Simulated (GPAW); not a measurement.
**Ti L₃ ELNES/XANES of TiAg (P4/mmm) from DFT**

What does one-electron theory with a core hole give for the Ti L₃ edge of TiAg (P4/mmm)?

Method: X-ray absorption from dipole matrix elements to empty bands, plane-wave PAW PBE, in GPAW 26.7.0.

## (1) The structure

Symmetry: P4/mmm, No. 123, tetragonal system. Conventional cell: a = 2.902 Å, b = 2.902 Å, c = 4.077 Å, α = 90.00°, β = 90.00°, γ = 90.00°. Nearest to Ag lie 8 Ti at 2.89 Å and 4 Ag at 2.90 Å. Nearest to Ti lie 8 Ag at 2.89 Å and 4 Ti at 2.90 Å. Farther neighbours are not listed.

Coordinates:

```cif
data_structure
_symmetry_space_group_name_H-M 'P4/mmm'
_symmetry_Int_Tables_number 123
_cell_length_a 2.9020
_cell_length_b 2.9020
_cell_length_c 4.0770
_cell_angle_alpha 90.000
_cell_angle_beta 90.000
_cell_angle_gamma 90.000
_cell_volume 34.33
loop_
_atom_site_label
_atom_site_type_symbol
_atom_site_symmetry_multiplicity
_atom_site_Wyckoff_symbol
_atom_site_fract_x
_atom_site_fract_y
_atom_site_fract_z
_atom_site_occupancy
Ag1 Ag 1 a 0.00000 0.00000 0.00000 1
Ti1 Ti 1 d 0.50000 0.50000 0.50000 1
```

## (2) The field without a hole

A plain self-consistent run shows whether there is a gap, which decides the set-up of the core-hole run.

The input, scf.py:

```python
import numpy as np
from ase import Atoms
from ase.parallel import parprint, paropen
from gpaw import GPAW, PW, FermiDirac, Mixer, MixerDif, setup_paths
from gpaw.test import gen
setup_paths.insert(0, '.')
gen('Ti', name='nch2p', xcname='PBE', corehole=(2, 1, 0), write_xml=True)
from gpaw.mpi import world
world.barrier()

atoms = Atoms('AgTi',
    cell=[[2.902, 0, 0],
     [0, 2.902, 0],
     [0, 0, 4.077]],
    scaled_positions=[[0, 0, 0],
     [0.5, 0.5, 0.5]],
    pbc=True)
atoms.calc = calc = GPAW(legacy_gpaw=True, mode=PW(430), xc='PBE', setups={1: 'nch2p'},
    kpts={'size': (9, 9, 6), 'gamma': True}, occupations=FermiDirac(0.05),
    charge=0, mixer=Mixer(0.1, 5, 50), maxiter=150,
    convergence={'density': 0.0001}, txt='scf.txt')
energy = atoms.get_potential_energy() + calc.get_reference_energy()
ef = calc.get_fermi_level()
out = dict(energy=energy, fermi=ef, forces=atoms.get_forces().tolist())
parprint(f'all-electron energy {energy:.4f} eV, Fermi level {ef:.4f} eV')
ev = np.array([[calc.get_eigenvalues(k, s) for k in range(len(calc.get_ibz_k_points()))] for s in range(calc.get_number_of_spins())])
out['homo'], out['lumo'], out['counts'] = ev[ev < ef].max(), ev[ev > ef].min(), sorted(set((ev < ef).sum((0, 2)).tolist()))
out['filled'] = (ev[:, 0] < ef).sum(1).tolist()
import json
with paropen('out.json', 'w') as f:
    json.dump(out, f)
```

On the command line:

```
$ OMP_NUM_THREADS=1 mpirun -n 4 gpaw python scf.py
```

Numbers of over 12 decimals in the logs are rounded to 6 here.

What it wrote:

```text
Input parameters:
  convergence: {density: 0.0001}
  kpts: {gamma: True,
         size: (9, 9, 6)}
  maxiter: 150
  mixer: {backend: pulay,
          beta: 0.1,
          method: separate,
          nmaxold: 5,
          weight: 50}
  mode: {ecut: 430.0,
         name: pw}
  occupations: {fixmagmom: False,
                name: fermi-dirac,
                width: 0.05}
  setups: {1: nch2p}
  xc: PBE

Initialize ...

[... PAW data sets ...]

Reference energy: -167821.841103  # eV

Spin-paired calculation

[... convergence settings ...]
Symmetries present (total): 16
  [... symmetry matrices ...]

486 k-points: 9 x 9 x 6 Monkhorst-Pack grid + [0.000000,0.000000,1/12]
60 k-points in the irreducible part of the Brillouin zone
       k-points in crystal coordinates                weights
   0:     0.00000000    0.00000000    0.00000000          1/486
   1:     0.00000000    0.00000000    0.16666667          2/486
   2:     0.00000000    0.00000000    0.33333333          2/486
   3:     0.00000000    0.00000000    0.50000000          1/486
   4:     0.11111111    0.00000000    0.00000000          4/486
   5:     0.11111111    0.00000000    0.16666667          8/486
   6:     0.11111111    0.00000000    0.33333333          8/486
   7:     0.11111111    0.00000000    0.50000000          4/486
   8:     0.11111111    0.11111111    0.00000000          4/486
   9:     0.11111111    0.11111111    0.16666667          8/486
          ...
  59:     0.44444444    0.44444444    0.50000000          4/486

Wave functions: Plane wave expansion
  Cutoff energy: 430.000 eV
  Number of coefficients (min, max): 673, 710
  Pulay-stress correction: 0.000000 eV/Ang^3 (de/decut=0.000000)
  Using FFTW library
  Wavefunction extrapolation:
    Improved wavefunction reuse through dual PAW basis

Occupation numbers: Fermi-Dirac:
  width: 0.0500  # eV

Eigensolver
   Davidson(niter=2)

Densities:
  Coarse grid: 14*14*20 grid
  Fine grid: 28*28*40 grid
  Total Charge: 0.000000

Density mixing:
  Method: separate
  Backend: pulay
  Linear mixing parameter: 0.1
  old densities: 5
  Width of damping distribution: 1.1
  Damping of long wavelength oscillations: 50

[... Hamiltonian set-up ...]
Number of atoms: 2
Number of atomic orbitals: 25
Number of bands in calculation: 22
Number of valence electrons: 29
Bands to converge: occupied

... initialized

Initializing position-dependent things.

Density initialized from atomic densities
Creating initial wave functions:
  22 bands from LCAO basis set

Positions:
   0 Ag     0.000000    0.000000    0.000000    ( 0.0000,  0.0000,  0.0000)
   1 Ti     1.451000    1.451000    2.038500    ( 0.0000,  0.0000,  0.0000)

Unit cell:
           periodic     x           y           z      points  spacing
  1. axis:    yes    2.902000    0.000000    0.000000    14     0.2073
  2. axis:    yes    0.000000    2.902000    0.000000    14     0.2073
  3. axis:    yes    0.000000    0.000000    4.077000    20     0.2039

  Lengths:   2.902000   2.902000   4.077000
  Angles:   90.000000  90.000000  90.000000

Effective grid spacing dv^(1/3) = 0.2061

iter:   1   -10.996681
iter:   2    -9.760188   -1.49  -1.29
iter:   3    -9.400703   -2.06  -1.46
iter:   4    -9.318967   -2.24  -1.69
iter:   5    -9.320095   -3.07  -2.01
iter:   6    -9.309069c  -3.10  -2.05
iter:   7    -9.305698c  -4.34  -2.70
iter:   8    -9.303601c  -3.87  -2.75
iter:   9    -9.303123c  -4.35  -3.15
iter:  10    -9.303054c  -5.10  -3.26
iter:  11    -9.303056c  -6.19  -3.72
iter:  12    -9.303054c  -6.50  -3.77
iter:  13    -9.303058c  -6.80  -3.89
iter:  14    -9.303055c  -7.26  -4.12c
iter:  15    -9.303051c  -7.99c -4.66c

Converged after 15 iterations.

Dipole moment: (-0.000000, -0.000000, -0.000000) |e|*Ang

Energy contributions relative to reference atoms: (reference = -167821.841103)

Kinetic:         -1.350728
Potential:       -0.627680
External:        +0.000000
XC:              -7.588794
Entropy (-ST):   -0.023804
Local:           +0.276053
SIC:             +0.000000
--------------------------
Free energy:     -9.314953
Extrapolated:    -9.303051

Showing only first 2 kpts
 Kpt  Band  Eigenvalues  Occupancy
  0    12      4.76835    2.00000
  0    13      8.09675    1.99992
  0    14      8.52504    1.66042
  0    15     10.60696    0.00000

  1    12      4.77311    2.00000
  1    13      7.93038    2.00000
  1    14      8.02372    1.99998
  1    15     10.05007    0.00000

Fermi level: 8.60439

No gap
No difference between direct/indirect transitions

Forces in eV/Ang:
  0 Ag    0.00000    0.00000    0.00000
  1 Ti    0.00000    0.00000    0.00000
Scalar-relativistic atomic PBE calculation for Ti (Titanium, Z=22)
Core hole in 2p state (2p occupation: 6.0)
600 radial gridpoints.
|------------------------------------------------|
|------------------------------------------------|
[... the atom generator's iteration count ...]

Energy contributions:
-------------------------
Kinetic:     +860.511654
XC:           -41.917692
Potential:  -1672.060769
-------------------------
Total:       -853.466807

state      eigenvalue         ekin         rmax
-----------------------------------------------
1s^2.0 :  -178.884102   236.117456        0.046
2s^2.0 :   -19.728922    40.906723        0.269
2p^6.0 :   -16.326572    39.665249        0.220
3s^2.0 :    -2.301366     8.380954        0.869
3p^6.0 :    -1.428160     7.112963        0.902
3d^2.0 :    -0.156485     3.683416        0.981
4s^2.0 :    -0.164137     0.832643        2.921
4p^0.0 :    -0.053893     0.437167        3.813
-----------------------------------------------
(units: Bohr and Hartree)

Generating PAW setup
Kinetic energy of the core from tauc = 796.397006
Cutoffs:
rc(s)=2.400
rc(p)=2.000
rc(d)=2.000
rc(vbar)=1.800
rc(comp)=2.300
rc(nct)=2.400

Kinetic energy of the core states: 792.039849
Charge: 0.0
Core electrons: 10.0
Valence electrons: 12.0
Pseudo-core charge: 0.000001
Shape function alpha=1.890
Pseudo-electron charge 6.356241
state    eigenvalue         norm
--------------------------------
3s(2) :    -2.301366     0.296262
4s(2) :    -0.164137     0.992018
3p(6) :    -1.428160     0.433832
4p(0) :    -0.053893     0.982293
3d(2) :    -0.156485     0.588344
*d    :     0.843515
--------------------------------

Diagonalizing with gridspacing h=0.050

state   all-electron     PAW
-------------------------------
3s:      -2.301366    -2.301666
3p:      -1.428160    -1.428851
3d:      -0.156485    -0.156983
*f:                    0.063889
-------------------------------
all-electron energy -167831.1442 eV, Fermi level 8.6044 eV
```

Elapsed: 5.9 s, on 4 MPI ranks of Intel Xeon 6975P-C (Granite Rapids), shared host; peak memory 0.18 GiB.

The mesh shows no gap, so the system is treated as a metal and the core electron is put at the Fermi level (neutral cell).

## (3) Spectrum without a core hole, Ti atom 2

Without a hole the spectrum is the empty density of states of the right symmetry on the absorber, weighted by matrix elements. It needs only the small cell and serves as the baseline. The data set with a hole of occupation 0 only carries the core orbital.

The absorber has 8 Ag at 2.89 Å and 4 Ti at 2.90 Å (cuboctahedral, site symmetry 4/mmm).

The input, xas.py:

```python
import numpy as np
from ase import Atoms
from ase.parallel import parprint, paropen
from gpaw import GPAW, PW, FermiDirac, Mixer, MixerDif, setup_paths
from gpaw.test import gen
setup_paths.insert(0, '.')
gen('Ti', name='nch2p', xcname='PBE', corehole=(2, 1, 0), write_xml=True)
from gpaw.mpi import world
world.barrier()

atoms = Atoms('AgTi',
    cell=[[2.902, 0, 0],
     [0, 2.902, 0],
     [0, 0, 4.077]],
    scaled_positions=[[0, 0, 0],
     [0.5, 0.5, 0.5]],
    pbc=True)
atoms.calc = calc = GPAW(legacy_gpaw=True, mode=PW(430), xc='PBE', setups={1: 'nch2p'},
    kpts={'size': (12, 12, 8), 'gamma': True}, occupations=FermiDirac(0.1),
    charge=0, mixer=Mixer(0.1, 5, 50), maxiter=150,
    convergence={'density': 0.0001}, txt='scf.txt')
energy = atoms.get_potential_energy() + calc.get_reference_energy()
ef = calc.get_fermi_level()
out = dict(energy=energy, fermi=ef, forces=atoms.get_forces().tolist())
parprint(f'all-electron energy {energy:.4f} eV, Fermi level {ef:.4f} eV')
ev = np.array([[calc.get_eigenvalues(k, s) for k in range(len(calc.get_ibz_k_points()))] for s in range(calc.get_number_of_spins())])
out['homo'], out['lumo'], out['counts'] = ev[ev < ef].max(), ev[ev > ef].min(), sorted(set((ev < ef).sum((0, 2)).tolist()))
out['filled'] = (ev[:, 0] < ef).sum(1).tolist()

from ase.units import Ha
from gpaw.xas import dipole_matrix_elements
nb = int(calc.get_number_of_electrons() / 2) + 29
top = nb
nscf = calc.fixed_density(kpts={'size': (9, 9, 7), 'gamma': True},
    convergence={'eigenstates': 1.0}, txt='nscf.txt')
nscf.diagonalize_full_hamiltonian(nbands=nb)
cell = atoms.cell.array
ops = [cell.T @ U.T @ np.linalg.inv(cell.T) for U in nscf.wfs.kd.symmetry.op_scc]
E = np.arange(-25, 34, 0.1)
fwhm = np.interp(E, [4, 25], [0.9, 3.5])
Y, X, zero, highest = 0, 0, 1e9, 1e9
for spin in range(nscf.get_number_of_spins()):
    wfs = nscf.wfs
    A = dipole_matrix_elements(wfs.setups[1])
    eps = np.zeros((wfs.kd.nibzkpts, nb))
    d = np.zeros((3, A.shape[1], wfs.kd.nibzkpts, nb), complex)
    for kpt in wfs.kpt_u:
        if kpt.s == spin and 1 in kpt.P_ani:
            eps[kpt.k] = kpt.eps_n * Ha
            d[:, :, kpt.k] = (kpt.weight * wfs.nspins / 2) ** 0.5 * np.inner(A, kpt.P_ani[1])
    world.sum(eps)
    world.sum(d)
    T = np.einsum('amkn,bmkn->abkn', d, d.conj()).real
    T = sum(np.einsum('ai,ijkn,bj->abkn', R, T, R) for R in ops) / len(ops)
    empty = eps > ef
    zero, highest = min(zero, eps[empty].min()), min(highest, eps[:, top - 1].min())
    lines = [(eps, T, empty)] if spin == 0 else lines + [(eps, T, empty)]
for eps, T, empty in lines:
    f = np.einsum('aakn->akn', T).reshape(3, -1)
    x = eps.ravel() - zero
    w = np.interp(x, E, fwhm) / 2.35482
    g = np.exp(-0.5 * ((E[:, None] - x) / w) ** 2) / (w * (2 * np.pi) ** 0.5)
    Y = Y + (f * empty.ravel()) @ g.T
    X = X + (f * ~empty.ravel()) @ g.T
out.update(E=E.round(2).tolist(), xas=Y.tolist(), xes=X.tolist(), zero=zero, valid=highest - zero, nk=len(eps), nb=nb)
for i in range(0, len(E), 10):
    parprint(f'{E[i]:7.2f}', *(f'{v:10.3e}' for v in Y[:, i]))
import json
with paropen('out.json', 'w') as f:
    json.dump(out, f)
```

On the command line:

```
$ OMP_NUM_THREADS=1 mpirun -n 4 gpaw python xas.py
```

What it wrote:

```text
Input parameters:
  convergence: {density: 0.0001}
  kpts: {gamma: True,
         size: (12, 12, 8)}
  maxiter: 150
  mixer: {backend: pulay,
          beta: 0.1,
          method: separate,
          nmaxold: 5,
          weight: 50}
  mode: {ecut: 430.0,
         name: pw}
  occupations: {fixmagmom: False,
                name: fermi-dirac,
                width: 0.1}
  setups: {1: nch2p}
  xc: PBE

Initialize ...

[...]
*d    :     0.843515
--------------------------------

Diagonalizing with gridspacing h=0.050

state   all-electron     PAW
-------------------------------
3s:      -2.301366    -2.301666
3p:      -1.428160    -1.428851
3d:      -0.156485    -0.156983
*f:                    0.063889
-------------------------------
all-electron energy -167831.1408 eV, Fermi level 8.6487 eV
[...]
32.00  2.478e-04  2.478e-04  2.519e-04
  33.00  2.438e-04  2.438e-04  2.488e-04
[key lines of the parts left out:]
Converged after 14 iterations.
Dipole moment: (-0.000000, -0.000000, -0.000000) |e|*Ang
Free energy:     -9.349078
Fermi level: 8.64871
```

Run time: 17 s. Hardware: 4 MPI ranks; peak memory 0.25 GiB.

The Ti L₃ spectrum, Ti atom 2, no core hole (energy from the lowest empty level; intensity scaled to a mean of 1 over the first 20 eV; polarised curves are means over the symmetry-equivalent atoms):

| E (eV) | isotropic | ε ⊥ c | ε ∥ c |
| --- | --- | --- | --- |
| -2.0 | 0.00 | 0.00 | 0.00 |
| -1.0 | 0.02 | 0.02 | 0.01 |
| 0.0 | 1.46 | 1.44 | 1.49 |
| 1.0 | 2.82 | 2.43 | 3.59 |
| 2.0 | 5.98 | 6.02 | 5.89 |
| 3.0 | 1.54 | 1.70 | 1.23 |
| 4.0 | 1.18 | 1.22 | 1.12 |
| 5.0 | 0.59 | 0.58 | 0.60 |
| 6.0 | 0.66 | 0.61 | 0.76 |
| 7.0 | 0.55 | 0.56 | 0.53 |
| 8.0 | 0.49 | 0.52 | 0.41 |
| 9.0 | 0.56 | 0.58 | 0.53 |
| 10.0 | 0.59 | 0.59 | 0.58 |
| 11.0 | 0.55 | 0.56 | 0.55 |
| 12.0 | 0.55 | 0.55 | 0.55 |
| 13.0 | 0.49 | 0.49 | 0.50 |
| 14.0 | 0.44 | 0.44 | 0.44 |
| 15.0 | 0.38 | 0.38 | 0.38 |
| 16.0 | 0.38 | 0.38 | 0.38 |
| 17.0 | 0.43 | 0.43 | 0.42 |
| 18.0 | 0.42 | 0.42 | 0.42 |
| 19.0 | 0.34 | 0.34 | 0.34 |
| 20.0 | 0.27 | 0.27 | 0.28 |
| 21.0 | 0.28 | 0.28 | 0.28 |
| 22.0 | 0.36 | 0.36 | 0.36 |
| 23.0 | 0.44 | 0.44 | 0.43 |
| 24.0 | 0.45 | 0.45 | 0.45 |
| 25.0 | 0.43 | 0.43 | 0.43 |
| 26.0 | 0.39 | 0.39 | 0.39 |
| 27.0 | 0.34 | 0.34 | 0.34 |
| 28.0 | 0.30 | 0.30 | 0.30 |
| 29.0 | 0.28 | 0.28 | 0.28 |
| 30.0 | 0.30 | 0.30 | 0.30 |
| 31.0 | 0.32 | 0.32 | 0.33 |
| 32.0 | 0.34 | 0.33 | 0.34 |

Main maxima below 30 eV (height): 1.9 eV (6.10) and 23.8 eV (0.46). At an L edge the dipole rule selects empty d (and weakly s) states on the absorber, and the strong line at the onset measures the empty part of its d band. 2p–3d multiplets, which reshape such L edges, aren't in a one-electron spectrum.

The same matrix elements for filled bands give the Ti L₃ emission of Ti atom 2 (ground-state approximation; energy from the lowest empty level, largest value 1):

| E (eV) | emission |
| --- | --- |
| -24.00 | 0.00 |
| -23.25 | 0.00 |
| -22.50 | 0.00 |
| -21.75 | 0.00 |
| -21.00 | 0.00 |
| -20.25 | 0.00 |
| -19.50 | 0.00 |
| -18.75 | 0.00 |
| -18.00 | 0.00 |
| -17.25 | 0.00 |
| -16.50 | 0.00 |
| -15.75 | 0.00 |
| -15.00 | 0.00 |
| -14.25 | 0.00 |
| -13.50 | 0.00 |
| -12.75 | 0.00 |
| -12.00 | 0.00 |
| -11.25 | 0.00 |
| -10.50 | 0.00 |
| -9.75 | 0.00 |
| -9.00 | 0.00 |
| -8.25 | 0.00 |
| -7.50 | 0.00 |
| -6.75 | 0.01 |
| -6.00 | 0.04 |
| -5.25 | 0.08 |
| -4.50 | 0.05 |
| -3.75 | 0.03 |
| -3.00 | 0.04 |
| -2.25 | 0.08 |
| -1.50 | 0.30 |
| -0.75 | 0.81 |
| 0.00 | 0.72 |
| 0.75 | 0.05 |
| 1.50 | 0.00 |
| 2.25 | 0.00 |
| 3.00 | 0.00 |

Emission maxima: -0.4 eV (1.00).

## (4) Reference energy of the supercell

The photon energy needs a difference of total energies, so the cell and mesh of the coming hole run are first run without a hole.

Edit scf.py of step 2 so:

```diff
@@ -10,11 +10,25 @@
 
-atoms = Atoms('AgTi',
-    cell=[[2.902, 0, 0],
-     [0, 2.902, 0],
-     [0, 0, 4.077]],
+atoms = Atoms('Ag8Ti8',
+    cell=[[5.804, 0, 4.077],
+     [0, 5.804, 4.077],
+     [-5.804, 0, 4.077]],
     scaled_positions=[[0, 0, 0],
-     [0.5, 0.5, 0.5]],
+     [0.5, 0, 0.5],
+     [0.25, 0, 0.75],
+     [0.25, 0.5, 0.25],
+     [0.75, 0, 0.25],
+     [0, 0.5, 0.5],
+     [0.75, 0.5, 0.75],
+     [0.5, 0.5, 0],
+     [0.25, 0.25, 0],
+     [0.75, 0.25, 0.5],
+     [0.5, 0.25, 0.75],
+     [0.5, 0.75, 0.25],
+     [0, 0.25, 0.25],
+     [0.25, 0.75, 0.5],
+     [0, 0.75, 0.75],
+     [0.75, 0.75, 0]],
     pbc=True)
-atoms.calc = calc = GPAW(legacy_gpaw=True, mode=PW(430), xc='PBE', setups={1: 'nch2p'},
-    kpts={'size': (9, 9, 6), 'gamma': True}, occupations=FermiDirac(0.05),
+atoms.calc = calc = GPAW(legacy_gpaw=True, mode=PW(430), xc='PBE', setups={8: 'nch2p'},
+    kpts={'size': (4, 4, 4), 'gamma': True}, occupations=FermiDirac(0.1),
     charge=0, mixer=Mixer(0.1, 5, 50), maxiter=150,
```

On the command line:

```
$ OMP_NUM_THREADS=1 mpirun -n 4 gpaw python scf.py
```

What it wrote:

```text
Input parameters:
  convergence: {density: 0.0001}
  kpts: {gamma: True,
         size: (4, 4, 4)}
  maxiter: 150
  mixer: {backend: pulay,
          beta: 0.1,
          method: separate,
          nmaxold: 5,
          weight: 50}
  mode: {ecut: 430.0,
         name: pw}
  occupations: {fixmagmom: False,
                name: fermi-dirac,
                width: 0.1}
  setups: {8: nch2p}
  xc: PBE

Initialize ...

[...]
4s(2) :    -0.164137     0.992018
3p(6) :    -1.428160     0.433832
4p(0) :    -0.053893     0.982293
3d(2) :    -0.156485     0.588344
*d    :     0.843515
--------------------------------

Diagonalizing with gridspacing h=0.050

state   all-electron     PAW
-------------------------------
3s:      -2.301366    -2.301666
3p:      -1.428160    -1.428851
3d:      -0.156485    -0.156983
*f:                    0.063889
-------------------------------
all-electron energy -1342649.2075 eV, Fermi level 8.6408 eV
[key lines of the parts left out:]
Converged after 24 iterations.
Dipole moment: (0.000009, 0.000021, 0.000031) |e|*Ang
Free energy:    -74.843521
Fermi level: 8.64077
```

It took 2.9 min on 4 MPI ranks; peak memory 0.49 GiB.

Reference energy: -1342649.208 eV with the cores included.

[end of part 1 of 2]

[Banner, clock and machine lines of the logs are left out without a mark of their own.]

[Logs are printed without paths, hosts, clocks, repeated set-up lines and the standing remarks that a program may print on its own settings, such as how far it seeks lower states.]

[Hosts, paths, dates, database ids (printed as entryN), source tags and the programs' standing remarks are cut or masked in the printed files.]

[Lists of maxima count a maximum above −3 eV only where it reaches 4 % of the highest in the window and stands out from its surroundings by 2 % of it (1.5 % where it reaches 55 %); shoulders and weaker maxima are passed over, and of the rest the first, up to two pre-edge ones and the few strongest are named.]
